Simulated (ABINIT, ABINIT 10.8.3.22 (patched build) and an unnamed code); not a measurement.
**RbCl (Pm-3m): Bethe-Salpeter spectra with ABINIT**

Aim: the absorption spectrum of RbCl (Pm-3m) with electron-hole interaction, and what each part of the kernel does.

Method: LDA and many-body steps on it, plane waves, in ABINIT 10.8.3.22 (patched build) and the unnamed code.

Report form: the programs' logs are mostly left out.

## 1. The starting structure

The structure is cubic, space group Pm-3m (No. 221). Conventional cell: a = 3.936 Å, b = 3.936 Å, c = 3.936 Å, α = 90.00°, β = 90.00°, γ = 90.00°. Nearest to Rb lie 8 Cl at 3.41 Å. Nearest to Cl lie 8 Rb at 3.41 Å. Farther neighbours and most contacts between anions are not listed.

The cell and positions are those that the Materials Project relaxed with its own functionals (PBE, PBE+U or r2SCAN), kept fixed. This is not the form that RbCl usually takes at ambient conditions.

## 2. Empty states on the mesh, 2×2×2 mesh, 41 bands

This step: ABINIT 10.8.3.22 (patched build); DFT, LDA, plane waves, norm-conserving pseudopotentials.

The sums over transitions need many empty states on a uniform mesh; this step solves for them.

File run.abi:

```
acell 3*1.0 Angstrom
rprim 
  3.935970510000 0.000000000000 0.000000000000
  0.000000000000 3.935970510000 0.000000000000
  0.000000000000 0.000000000000 3.935970510000
ntypat 2
znucl 37 17
natom 2
typat 1 2
xred 
  0.000000000000 0.000000000000 0.000000000000
  0.500000000000 0.500000000000 0.500000000000
pp_dirpath "pseudos"
pseudos "Rb.upf, Cl.upf"
ecut 24
ngkpt 2 2 2
nshiftk 1
shiftk 0 0 0
kptopt 1
chksymbreak 0
iscf -2
irdden 1
istwfk *1
nband 41
nbdbuf 4
tolwfr 1e-09
nstep 60
prtvol 0
indata_prefix "in"
outdata_prefix "out"
tmpdata_prefix "tmp"
```

Command:

```
$ abinit run.abi > log
```

Numbers from this step:

```yaml
gap: 4.523 eV
k_of_the_valence_top: 0.5, 0.5, 0
k_of_the_conduction_bottom: 0, 0, 0
least_direct_gap: 4.620 eV
k_points_computed: 4
lowest_point_of_the_top_converged_band_above_the_valence_top: 29.08 eV
```

On this mesh the gap is 4.523 eV.

The density comes from a self-consistent run that is not shown.

## 3. Screening, 2×2×2 mesh, 37 bands, screening to 98 eV

The RPA dielectric matrix is built and inverted for each q.

This step: RPA screening on LDA, plane waves, norm-conserving pseudopotentials.

Changes to run.abi since step 2:

```diff
@@ -20,10 +20,11 @@
 chksymbreak 0
-iscf -2
-irdden 1
 istwfk *1
-nband 41
-nbdbuf 4
-tolwfr 1e-09
-nstep 60
-prtvol 0
+occopt 1
+irdwfk 1
+optdriver 3
+nband 37
+ecuteps 3.6
+inclvkb 2
+awtr 1
+symchi 1
 indata_prefix "in"
```

Command:

```
$ abinit run.abi > log
```

Numbers from this step:

| Quantity | Value |
| --- | --- |
| ε∞ with local fields, on this mesh, along the program's q direction | 3.089 |
| the same without local fields | 3.578 |
| plasma frequency | 19.02 eV |
| plane waves in the screening matrix | 147 |

Local fields lower ε∞ by 14 %. On a Γ-centred mesh this coarse the value itself is usually too large, while a short band sum pulls it down.

## 4. Self-energy, 2×2×2 mesh, 37 bands, screening to 98 eV

The self-energy is evaluated for the states that the input lists, and the levels follow from it, in one-shot runs by the linearised quasiparticle equation.

This step: G0W0 on LDA, plane waves, norm-conserving pseudopotentials.

Changes to run.abi since step 3:

```diff
@@ -23,8 +23,17 @@
 irdwfk 1
-optdriver 3
+optdriver 4
 nband 37
+gwcalctyp 0
+ecutsigx 24
+symsigma 1
+nkptgw 2
+kptgw 
+  0.5000000000 0.5000000000 0.0000000000
+  0.0000000000 0.0000000000 0.0000000000
+bdgw 
+  6 10
+  6 11
 ecuteps 3.6
-inclvkb 2
-awtr 1
-symchi 1
+irdscr 1
+ppmodel 1
 indata_prefix "in"
```

Command:

```
$ abinit run.abi > log
```

Numbers from this step:

```
G0W0 gap on the points computed              : 7.274 eV
starting gap on the mesh                     : 4.523 eV
k of the valence top                         : 0.5, 0.5, 0
k of the conduction bottom                   : 0, 0, 0
least direct G0W0 gap on the computed points : 7.367 eV
```

The gap on the mesh goes from 4.52 eV to 7.27 eV, a correction of +2.75 eV.

The gap opens by 2.751 eV; the next steps shift the empty bands rigidly by 2.751 eV.

## 5. Excitons

Optical absorption needs the electron-hole interaction, solved here in a basis of vertical transitions on the mesh.

This step: Bethe-Salpeter equation on LDA with a scissors shift, plane waves, norm-conserving pseudopotentials.

Changes to run.abi since step 4:

```diff
@@ -23,17 +23,17 @@
 irdwfk 1
-optdriver 4
-nband 37
-gwcalctyp 0
-ecutsigx 24
-symsigma 1
-nkptgw 2
-kptgw 
-  0.5000000000 0.5000000000 0.0000000000
-  0.0000000000 0.0000000000 0.0000000000
-bdgw 
-  6 10
-  6 11
+optdriver 99
+bs_calctype 1
+mbpt_sciss 2.751 eV
+bs_loband 6
+nband 12
+bs_exchange_term 1
+bs_coulomb_term 11
+bs_coupling 0
+bs_algorithm 1
+bs_freq_mesh 0 13 0.1 eV
+zcut 0.15 eV
 ecuteps 3.6
+ecutwfn 12
+inclvkb 2
 irdscr 1
-ppmodel 1
 indata_prefix "in"
```

Command:

```
$ abinit run.abi > log
```

This step gave:

```
direct gap of the transition levels                            : 7.371 eV
transitions in the window                                      : 96
first strong exciton (over a fiftieth of the strongest listed) : 5.837 eV
lowest state                                                   : 5.837 eV
binding of the lowest state below the direct gap               : 1.534 eV
Coulomb term of one mesh cell                                  : 1.682 eV
```

The binding is 0.91 times the screened Coulomb term of one mesh cell (1.68 eV), so it is not shown settled.

The lowest state lies at 5.837 eV, 1.534 eV under the direct gap.

Lines within 3 meV are set at the lowest of them, and the highest group, which the list may cut short, is left out. Exciton lines, with heights relative to the strongest:

```
position (eV)  lines merged  oscillator strength, relative
        5.837             3                            100
        7.133             1                            0.0
        7.142             2                            0.0
        7.261             6                             45
        7.879             3                             33
```

The ε₂ has structure finer than the step of the table below, so its rows give means over 0.5 eV, whole bins alone (the curve runs from 0 to 13 eV). Peaks (eV: height): BSE 5.80: 10.5, 7.30: 5.35, 8.10: 8.83, 10.00: 2.46, 11.10: 8.27, 12.10: 2.32; no electron-hole interaction 7.40: 6.18, 9.40: 11.9, 10.90: 4.46, 11.40: 3.95, 12.40: 7.54; Kohn-Sham, no shift 4.60: 6.28, 6.70: 11.5, 8.20: 4.62, 9.70: 7.45, 10.60: 2.57.

Mean over the three Cartesian directions of q; broadening 0.15 eV; transition window only. Limits: finite bands, cutoff and mesh; no spin-orbit coupling; coarse k mesh; exciton not shown settled in the k mesh. The ε₂ by photon energy; means over each step:

```
photon energy (eV)      BSE  no electron-hole interaction  Kohn-Sham, no shift
               0.5  0.00464                       0.00213              0.00671
               1.0  0.00958                       0.00436               0.0141
               1.5   0.0153                       0.00674               0.0230
               2.0   0.0223                       0.00944               0.0351
               2.5   0.0314                        0.0126               0.0534
               3.0   0.0445                        0.0164               0.0860
               3.5   0.0649                        0.0211                0.162
               4.0    0.101                        0.0275                0.486
               4.5    0.180                        0.0364                 3.57
               5.0    0.434                        0.0499                 1.45
               5.5     2.87                        0.0728                0.715
               6.0     5.70                         0.120                 2.52
               6.5    0.968                         0.258                 6.56
               7.0     2.26                          1.41                 3.50
               7.5     3.42                          3.55                 1.31
               8.0     6.59                         0.694                 2.54
               8.5     1.84                          1.47                 3.17
               9.0    0.659                          3.35                 1.74
               9.5    0.950                          7.33                 5.59
              10.0     1.75                          1.52                 2.51
              10.5     1.13                          1.39                 1.76
              11.0     5.20                          3.31                0.975
              11.5     1.73                          2.59                0.221
              12.0     1.68                          2.91                0.106
              12.5     1.21                          5.33               0.0682
```

## 6. Triplet (no exchange term)

Changes to run.abi since step 5:

```diff
@@ -27,4 +27,4 @@
 bs_loband 6
-nband 12
-bs_exchange_term 1
+nband 11
+bs_exchange_term 0
 bs_coulomb_term 11
@@ -32,3 +32,3 @@
 bs_algorithm 1
-bs_freq_mesh 0 13 0.1 eV
+bs_freq_mesh 0 11 0.1 eV
 zcut 0.15 eV
```

Command:

```
$ abinit run.abi > log
```

The lowest triplet lies at 5.720 eV; without spin-orbit coupling triplets are dark, so no spectrum is read.

## 7. Beyond Tamm-Dancoff

Changes to run.abi since step 6:

```diff
@@ -28,5 +28,5 @@
 nband 11
-bs_exchange_term 0
+bs_exchange_term 1
 bs_coulomb_term 11
-bs_coupling 0
+bs_coupling 1
 bs_algorithm 1
```

Command:

```
$ abinit run.abi > log
```

Numbers from this step:

```yaml
direct_gap_of_the_transition_levels: 7.371 eV
transitions_in_the_window: 72
lowest_state: 5.84 eV
binding_of_the_lowest_state_below_the_direct_gap: 1.531 eV
coulomb_term_of_one_mesh_cell: 1.682 eV
```

The binding is 0.91 times the screened Coulomb term of one mesh cell (1.68 eV), so it is not shown settled.

The lowest state lies at 5.840 eV, 1.531 eV under the direct gap.

## 8. RPA with local fields (no direct term)

Changes to run.abi since step 7:

```diff
@@ -27,8 +27,8 @@
 bs_loband 6
-nband 11
+nband 12
 bs_exchange_term 1
-bs_coulomb_term 11
-bs_coupling 1
-bs_algorithm 1
-bs_freq_mesh 0 11 0.1 eV
+bs_coulomb_term 0
+bs_coupling 0
+bs_algorithm 2
+bs_freq_mesh 0 13 0.1 eV
 zcut 0.15 eV
@@ -38,2 +38,4 @@
 irdscr 1
+bs_haydock_niter 300
+bs_haydock_tol -0.02 0
 indata_prefix "in"
```

Command:

```
$ abinit run.abi > log
```

This step gave:

| Item | Value |
| --- | --- |
| direct gap of the transition levels | 7.371 eV |
| transitions in the window | 96 |

The ε₂ has structure finer than the step of the table below, so its rows give means over 0.5 eV, whole bins alone (the curve runs from 0 to 13 eV). Peaks (eV: height): BSE 7.40: 5.81, 9.60: 8.57, 11.00: 4.42, 12.80: 6.31; no electron-hole interaction 7.40: 6.18, 9.40: 11.9, 10.90: 4.46, 11.40: 3.95, 12.40: 7.54; Kohn-Sham, no shift 4.60: 6.28, 6.70: 11.5, 8.20: 4.62, 9.70: 7.45, 10.60: 2.57.

Mean over the three Cartesian directions of q; broadening 0.15 eV; transition window only. Limits: finite bands, cutoff and mesh; no spin-orbit coupling; coarse k mesh. Table of ε₂ by photon energy; means over each step:

```
photon energy (eV)      BSE  no electron-hole interaction  Kohn-Sham, no shift
               0.5  0.00186                       0.00213              0.00671
               1.0  0.00380                       0.00436               0.0141
               1.5  0.00586                       0.00674               0.0230
               2.0  0.00820                       0.00944               0.0351
               2.5   0.0109                        0.0126               0.0534
               3.0   0.0141                        0.0164               0.0860
               3.5   0.0182                        0.0211                0.162
               4.0   0.0236                        0.0275                0.486
               4.5   0.0311                        0.0364                 3.57
               5.0   0.0424                        0.0499                 1.45
               5.5   0.0615                        0.0728                0.715
               6.0   0.0999                         0.120                 2.52
               6.5    0.208                         0.258                 6.56
               7.0    0.973                          1.41                 3.50
               7.5     3.63                          3.55                 1.31
               8.0    0.667                         0.694                 2.54
               8.5    0.749                          1.47                 3.17
               9.0     1.77                          3.35                 1.74
               9.5     6.03                          7.33                 5.59
              10.0     1.89                          1.52                 2.51
              10.5     1.23                          1.39                 1.76
              11.0     3.05                          3.31                0.975
              11.5     1.85                          2.59                0.221
              12.0     1.05                          2.91                0.106
              12.5     3.20                          5.33               0.0682
```

## 9. Dielectric constant by perturbation theory

This step: unnamed code; DFT, LDA, linear response to an electric field, plane waves, PAW.

ε∞ sets how strongly the crystal screens. Perturbation theory gives it with local fields and without a sum over empty bands.

File input.yaml:

```yaml
crystal:
  lattice:
    - [3.93597051, 0.0, 0.0]
    - [0.0, 3.93597051, 0.0]
    - [0.0, 0.0, 3.93597051]
  atoms:
    - { symbol: Rb, position: [0.0, 0.0, 0.0] }
    - { symbol: Cl, position: [0.5, 0.5, 0.5] }
kpoints:
  mp_grid: { grid: [6, 6, 6] }
hamiltonian:
  xc: lda
scf:
  occupations: { method: fixed }
dielectric: {}
```

Command:

```
$ dft run input.yaml --threads 1 --pin off --max-ram 1382MiB --backend cpu --events-out ev --progress --plain --runs-dir out
```

Elapsed: 14 s, on 1 thread; peak memory 0.37 GiB.

The field response gives a mean ε∞ of 2.73, which the model screening below takes as its input.

## 10. Model screening

This step: ABINIT 10.8.3.22 (patched build); Bethe-Salpeter equation on LDA with a scissors shift, plane waves, norm-conserving pseudopotentials.

Changes to run.abi since step 8:

```diff
@@ -29,3 +29,3 @@
 bs_exchange_term 1
-bs_coulomb_term 0
+bs_coulomb_term 21
 bs_coupling 0
@@ -37,3 +37,4 @@
 inclvkb 2
-irdscr 1
+mdf_epsinf 2.73
+irdden 1
 bs_haydock_niter 300
```

Command:

```
$ abinit run.abi > log
```

This step gave:

```
direct gap of the transition levels : 7.371 eV
transitions in the window           : 96
Coulomb term of one mesh cell       : 1.903 eV
```

The ε₂ has structure finer than the step of the table below, so its rows give means over 0.5 eV, whole bins alone (the curve runs from 0 to 13 eV). Peaks (eV: height): BSE 5.70: 9.51, 7.10: 4.53, 7.90: 8.86, 9.80: 2.33, 10.90: 8.63, 11.90: 3.00; no electron-hole interaction 7.40: 6.18, 9.40: 11.9, 10.90: 4.46, 11.40: 3.95, 12.40: 7.54; Kohn-Sham, no shift 4.60: 6.28, 6.70: 11.5, 8.20: 4.62, 9.70: 7.45, 10.60: 2.57.

Mean over the three Cartesian directions of q; broadening 0.15 eV; transition window only. Limits: finite bands, cutoff and mesh; no spin-orbit coupling; coarse k mesh; exciton not shown settled in the k mesh. ε₂ against photon energy; means over each step:

```
photon energy (eV)      BSE  no electron-hole interaction  Kohn-Sham, no shift
               0.5  0.00466                       0.00213              0.00671
               1.0  0.00966                       0.00436               0.0141
               1.5   0.0154                       0.00674               0.0230
               2.0   0.0225                       0.00944               0.0351
               2.5   0.0319                        0.0126               0.0534
               3.0   0.0454                        0.0164               0.0860
               3.5   0.0671                        0.0211                0.162
               4.0    0.107                        0.0275                0.486
               4.5    0.202                        0.0364                 3.57
               5.0    0.583                        0.0499                 1.45
               5.5     4.75                        0.0728                0.715
               6.0     2.81                         0.120                 2.52
               6.5    0.786                         0.258                 6.56
               7.0     2.79                          1.41                 3.50
               7.5     4.37                          3.55                 1.31
               8.0     5.65                         0.694                 2.54
               8.5     1.21                          1.47                 3.17
               9.0    0.885                          3.35                 1.74
               9.5     1.27                          7.33                 5.59
              10.0     1.55                          1.52                 2.51
              10.5     1.85                          1.39                 1.76
              11.0     5.27                          3.31                0.975
              11.5     1.32                          2.59                0.221
              12.0     2.59                          2.91                0.106
              12.5    0.713                          5.33               0.0682
```

## 11. Empty states on the mesh, 4×4×4 mesh, 22 bands

This step: DFT, LDA, plane waves, norm-conserving pseudopotentials.

File run.abi:

```
acell 3*1.0 Angstrom
rprim 
  3.935970510000 0.000000000000 0.000000000000
  0.000000000000 3.935970510000 0.000000000000
  0.000000000000 0.000000000000 3.935970510000
ntypat 2
znucl 37 17
natom 2
typat 1 2
xred 
  0.000000000000 0.000000000000 0.000000000000
  0.500000000000 0.500000000000 0.500000000000
pp_dirpath "pseudos"
pseudos "Rb.upf, Cl.upf"
ecut 24
ngkpt 4 4 4
nshiftk 1
shiftk 0.11 0.21 0.31
kptopt 3
chksymbreak 0
iscf -2
irdden 1
istwfk *1
nband 22
nbdbuf 4
tolwfr 1e-09
nstep 60
prtvol 0
indata_prefix "in"
outdata_prefix "out"
tmpdata_prefix "tmp"
```

Command:

```
$ abinit run.abi > log
```

This step gave:

```
gap                                                           : 4.802 eV
k of the valence top                                          : 0.0275, -0.4475, -0.4225
k of the conduction bottom                                    : 0.0275, 0.0525, 0.0775
least direct gap                                              : 4.887 eV
k points computed                                             : 64
lowest point of the top converged band, above the valence top : 13.45 eV
```

On this mesh the gap is 4.802 eV.

## 12. Denser, shifted k mesh (4×4×4)

This step: Bethe-Salpeter equation on LDA with a scissors shift, plane waves, norm-conserving pseudopotentials.

Changes to run.abi since step 11:

```diff
@@ -20,10 +20,23 @@
 chksymbreak 0
-iscf -2
+istwfk *1
+occopt 1
+irdwfk 1
+optdriver 99
+bs_calctype 1
+mbpt_sciss 2.751 eV
+bs_loband 6
+nband 14
+bs_exchange_term 1
+bs_coulomb_term 21
+bs_coupling 0
+bs_algorithm 2
+bs_freq_mesh 0 14 0.1 eV
+zcut 0.15 eV
+ecuteps 3
+ecutwfn 12
+inclvkb 2
+mdf_epsinf 2.73
 irdden 1
-istwfk *1
-nband 22
-nbdbuf 4
-tolwfr 1e-09
-nstep 60
-prtvol 0
+bs_haydock_niter 300
+bs_haydock_tol -0.02 0
 indata_prefix "in"
```

Command:

```
$ abinit run.abi > log
```

This step gave:

```
direct gap of the transition levels : 7.638 eV
transitions in the window           : 1152
Coulomb term of one mesh cell       : 0.9514 eV
```

## 13. Empty states on the mesh, 4×4×4 mesh, 22 bands

This step: DFT, LDA, plane waves, norm-conserving pseudopotentials.

Changes to run.abi since step 12:

```diff
@@ -20,23 +20,10 @@
 chksymbreak 0
+iscf -2
+irdden 1
 istwfk *1
-occopt 1
-irdwfk 1
-optdriver 99
-bs_calctype 1
-mbpt_sciss 2.751 eV
-bs_loband 6
-nband 14
-bs_exchange_term 1
-bs_coulomb_term 21
-bs_coupling 0
-bs_algorithm 2
-bs_freq_mesh 0 14 0.1 eV
-zcut 0.15 eV
-ecuteps 3
-ecutwfn 12
-inclvkb 2
-mdf_epsinf 2.73
-irdden 1
-bs_haydock_niter 300
-bs_haydock_tol -0.02 0
+nband 22
+nbdbuf 4
+tolwfr 1e-09
+nstep 60
+prtvol 0
 indata_prefix "in"
```

Command:

```
$ abinit run.abi > log
```

Numbers from this step:

```
gap                                                           : 4.802 eV
k of the valence top                                          : 0.0275, -0.4475, -0.4225
k of the conduction bottom                                    : 0.0275, 0.0525, 0.0775
least direct gap                                              : 4.887 eV
k points computed                                             : 64
lowest point of the top converged band, above the valence top : 13.45 eV
```

On this mesh the gap is 4.802 eV.

[end of part 1 of 2]

[Paths, hosts, dates, memory and timing lines, banners, echoed tables and standing remarks are left out of the program output.]

[Logs are printed without paths, hosts, clocks, repeated set-up lines and the standing remarks that a program may print on its own settings, such as how far it seeks lower states.]

[Runs of the session that timed out or met a known fault of the program may be left out.]

[Hosts, paths, dates, database ids (printed as entryN), source tags and the programs' standing remarks are cut or masked in the printed files.]

[G0W0 gaps are taken among the corrected bands and points alone; a level outside them can change the order at an edge.]

[Where the unnamed code stands beside ABINIT at settings called matched, ABINIT's density can come from a denser mesh and the files from another edition; pairs whose starting gaps differed by over 0.03 eV were left out, so agreement reads better than it is.]
